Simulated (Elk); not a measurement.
# Magnetic state of CrPdO2 from several starts

Aim: find out whether CrPdO2 carries moments, and which collinear order costs least.

Method: PBE with U = 3.50 eV on Cr d; all-electron APW+lo, Dirac cores, scalar-relativistic bands, in Elk 11.2.3 (patched build).

**What experiment says.**

“Magnetic structure of the conductive triangular-lattice antiferromagnet PdCrO2” (2014, arxiv:1403.2804) reports for PdCrO2, delafossite, by single-crystal neutron diffraction, magnetic refinement (NaCl-flux-grown single crystal, zero field, 2 K): moment (ordered moment per Cr, 120-degree structure models (3) and (4)) 2.2 μB [model-dependent refined moment; no uncertainty given; coplanar and non-coplanar models …].

Most raw output is cut from this account.

### Step 1. The starting structure

The structure is trigonal, space group R-3m (No. 166). Conventional cell: a = 2.944 Å, b = 2.944 Å, c = 18.058 Å, α = 90.00°, β = 90.00°, γ = 120.00°. Nearest to Cr lie 6 O at 1.97 Å. Nearest to Pd lie 2 O at 2.01 Å. O has 3 Cr at 1.97 Å and 1 Pd at 2.01 Å nearest. Farther neighbours and most contacts between anions are not listed.

The cell comes from a database of computed structures and need not be the stable phase.

### Step 2. Start 1: ferro +

The parallel start comes first: it fits the smallest cell, keeps the most symmetry and shows whether parallel moments form. A Hubbard term is added for the open shell, at a value in common use.

The last three numbers of an atom's line are a seed field in its sphere. It points against the wanted moment and shrinks by the factor reducebf each loop.

Input file elk.in:

```
tasks
  0

xctype
  20

rgkmax
  7.0

nempty
  8

swidth
  0.001837

reducebf
  0.6

epsengy
  1e-05

maxscl
  100

lmaxi
  3

lmaxo
  10

lmaxapw
  10

spinpol
  .true.

sppath
  './'

avec
  2.78178322832 1.60606329560 11.37501297425
  -2.78178322832 1.60606329560 11.37501297425
  0.00000000000 -3.21212659139 11.37501297425

atoms
  3
  'Cr.in'
  1
  0.5000000000 0.5000000000 0.5000000000   0.000000 0.000000 -0.300000
  'Pd.in'
  1
  0.0000000000 0.0000000000 0.0000000000   0.000000 0.000000 0.000000
  'O.in'
  2
  0.8886740900 0.8886740900 0.8886740900   0.000000 0.000000 0.000000
  0.1113259100 0.1113259100 0.1113259100   0.000000 0.000000 0.000000

ngridk
  10 10 10

dft+u
  1 1
  1 2 0.128623 0.000000
```

On the command line:

```
> OMP_NUM_THREADS=16 elk
```

It took 8.4 min on 16 threads of Arm Neoverse V1, shared host; peak memory 1.8 GiB; 1.8 h of CPU time.

Spin moment in the muffin-tin sphere by atom:

```csv
atom,spin moment in the muffin-tin sphere (μB)
Cr1,2.82
Pd2,-0.06
O3,-0.02
O4,-0.02
```

This step gave:

| Property | Result |
| --- | --- |
| density of states at the Fermi level | 1.197 states/eV/cell |
| moment between the spheres | 0.1555 μB |
| magnetization | 2.874 μB |
| final state | ferromagnetic |

After 28 cycles the largest moment stands at 2.82 μB.

### Step 3. Start 2: antiferro q=(1/2,1/2,1/2) +-

Reversing part of the moments tests the sign of the couplings between them.

The cell is doubled to 8 atoms to hold this order. Its mesh is chosen so that both cells sample the same points.

Input file elk.in:

```
tasks
  0

xctype
  20

rgkmax
  7.0

nempty
  8

swidth
  0.001837

reducebf
  0.6

epsengy
  1e-05

maxscl
  100

lmaxi
  3

lmaxo
  10

lmaxapw
  10

spinpol
  .true.

sppath
  './'

avec
  5.56356645664 3.21212659120 22.75002594850
  0.00000000000 3.21212659120 22.75002594850
  2.78178322832 -1.60606329579 22.75002594850

atoms
  3
  'Cr.in'
  2
  0.7500000000 0.5000000000 0.5000000000   0.000000 0.000000 -0.300000
  0.2500000000 0.5000000000 0.5000000000   0.000000 0.000000 0.300000
  'Pd.in'
  2
  0.0000000000 0.0000000000 0.0000000000   0.000000 0.000000 0.000000
  0.5000000000 0.0000000000 0.0000000000   0.000000 0.000000 0.000000
  'O.in'
  4
  0.5556629550 0.8886740900 0.8886740900   0.000000 0.000000 0.000000
  0.0556629550 0.8886740900 0.8886740900   0.000000 0.000000 0.000000
  0.9443370450 0.1113259100 0.1113259100   0.000000 0.000000 0.000000
  0.4443370450 0.1113259100 0.1113259100   0.000000 0.000000 0.000000

ngridk
  5 10 10

dft+u
  1 1
  1 2 0.128623 0.000000
```

On the command line:

```
> OMP_NUM_THREADS=16 elk
```

Run time: 22 min. Hardware: 16 threads; peak memory 3.3 GiB; 4.6 h of CPU time.

Spin moment in the muffin-tin sphere by atom:

```csv
atom,spin moment in the muffin-tin sphere (μB)
Cr1,2.82
Cr2,-2.82
Pd3,0.00
Pd4,0.00
O5,0.03
O6,-0.03
O7,0.03
O8,-0.03
```

This step gave:

* density of states at the Fermi level: 2.898 states/eV/cell
* moment between the spheres: 0 μB
* magnetization: 0 μB
* final state: antiferromagnetic

It lies 1.61 meV a seeded atom over the first start, and its largest moment is 2.82 μB against 2.82 μB.

### Step 4. Start 3: no spin polarisation

This run holds no moments, which gives a state to set the others against.

Input file elk.in:

```
tasks
  0

xctype
  20

rgkmax
  7.0

nempty
  8

swidth
  0.001837

epsengy
  1e-05

maxscl
  100

lmaxi
  3

lmaxo
  10

lmaxapw
  10

sppath
  './'

avec
  2.78178322832 1.60606329560 11.37501297425
  -2.78178322832 1.60606329560 11.37501297425
  0.00000000000 -3.21212659139 11.37501297425

atoms
  3
  'Cr.in'
  1
  0.5000000000 0.5000000000 0.5000000000   0.000000 0.000000 0.000000
  'Pd.in'
  1
  0.0000000000 0.0000000000 0.0000000000   0.000000 0.000000 0.000000
  'O.in'
  2
  0.8886740900 0.8886740900 0.8886740900   0.000000 0.000000 0.000000
  0.1113259100 0.1113259100 0.1113259100   0.000000 0.000000 0.000000

ngridk
  10 10 10

dft+u
  1 1
  1 2 0.128623 0.000000
```

On the command line:

```
> OMP_NUM_THREADS=16 elk
```

Run time: 3.2 min. Hardware: 16 threads; peak memory 1.2 GiB; 42 min of CPU time.

This step gave:

| Item | Value |
| --- | --- |
| density of states at the Fermi level | 4.549 states/eV/cell |
| final state | non-magnetic (no spin polarisation) |

It lies 2918 meV a seeded atom over the first start.

### Step 5. The states side by side

These are free energies at a smearing of 0.05 eV, so its entropy term is in the differences. They are divided by the number of seeded atoms, so that cells of unlike size compare. Wavevectors q in the names are fractions of the reciprocal vectors of the first run's cell.

Orders:

```csv
start,final state,typed order kept,energy over the lowest (meV a seeded atom),largest sphere moment (μB),net moment (μB a primitive cell),DOS at the Fermi level (states/eV a primitive cell),mesh matched,CPU time (s)
ferro +,ferromagnetic,yes,0,2.822,2.874,1.197,yes,6419
"antiferro q=(1/2,1/2,1/2) +-",antiferromagnetic,yes,1.614,2.816,0,1.449,yes,16431
no spin polarisation,non-magnetic,-,2918,0,0,4.549,yes,2544
```

### Step 6. Summary of results

| Item | Value |
| --- | --- |
| lowest state found | ferromagnetic (typed ferro +) |
| largest site moment | 2.82 μB |
| next state | antiferromagnetic, 1.61 meV a seeded atom higher |
| run without spin seeds, over the lowest | 2918 meV a seeded atom |

The lowest state found is ferromagnetic, reached from the start ferro +, with moments up to 2.82 μB. The two lowest states lie so close that the mesh, the functional or spin–orbit coupling could swap them. Under a U a spinless open shell is left with part-filled orbitals, which the U penalises, so its energy is no clean measure of what the moments gain. Only 3 starts are shown; other collinear patterns, canted and longer-period orders are not. Computed site moments are spin alone, inside the muffin-tin sphere; measured ones also hold the orbital part and what lies outside the sphere, and fluctuations can lower them. The net moment is no whole number, as in a metal, where a U can create or inflate moments that the crystal lacks.

Comparison with the measured values:

| quantity | measured | PBE with U = 3.50 eV on Cr d |
| --- | --- | --- |
| moment (Cr) (μB) | 2.2 | 2.82 (+28.3 %) |

Measured values from arxiv:1403.2804 (2014).

How well it matches: The moment is off by +28.3 %. No cell relaxation is part of this session.

[Logs and program files are shortened in this print: banners, set-up blocks, solver, clock and traceback lines can be left out without a mark of their own.]

[Logs are printed without paths, hosts, clocks, repeated set-up lines and the standing remarks that a program may print on its own settings, such as how far it seeks lower states.]

[Hosts, paths, dates, database ids (printed as entryN), source tags and the programs' standing remarks are cut or masked in the printed files.]

[Where a cell is said to come from a database of computed structures, the database is the Materials Project.]
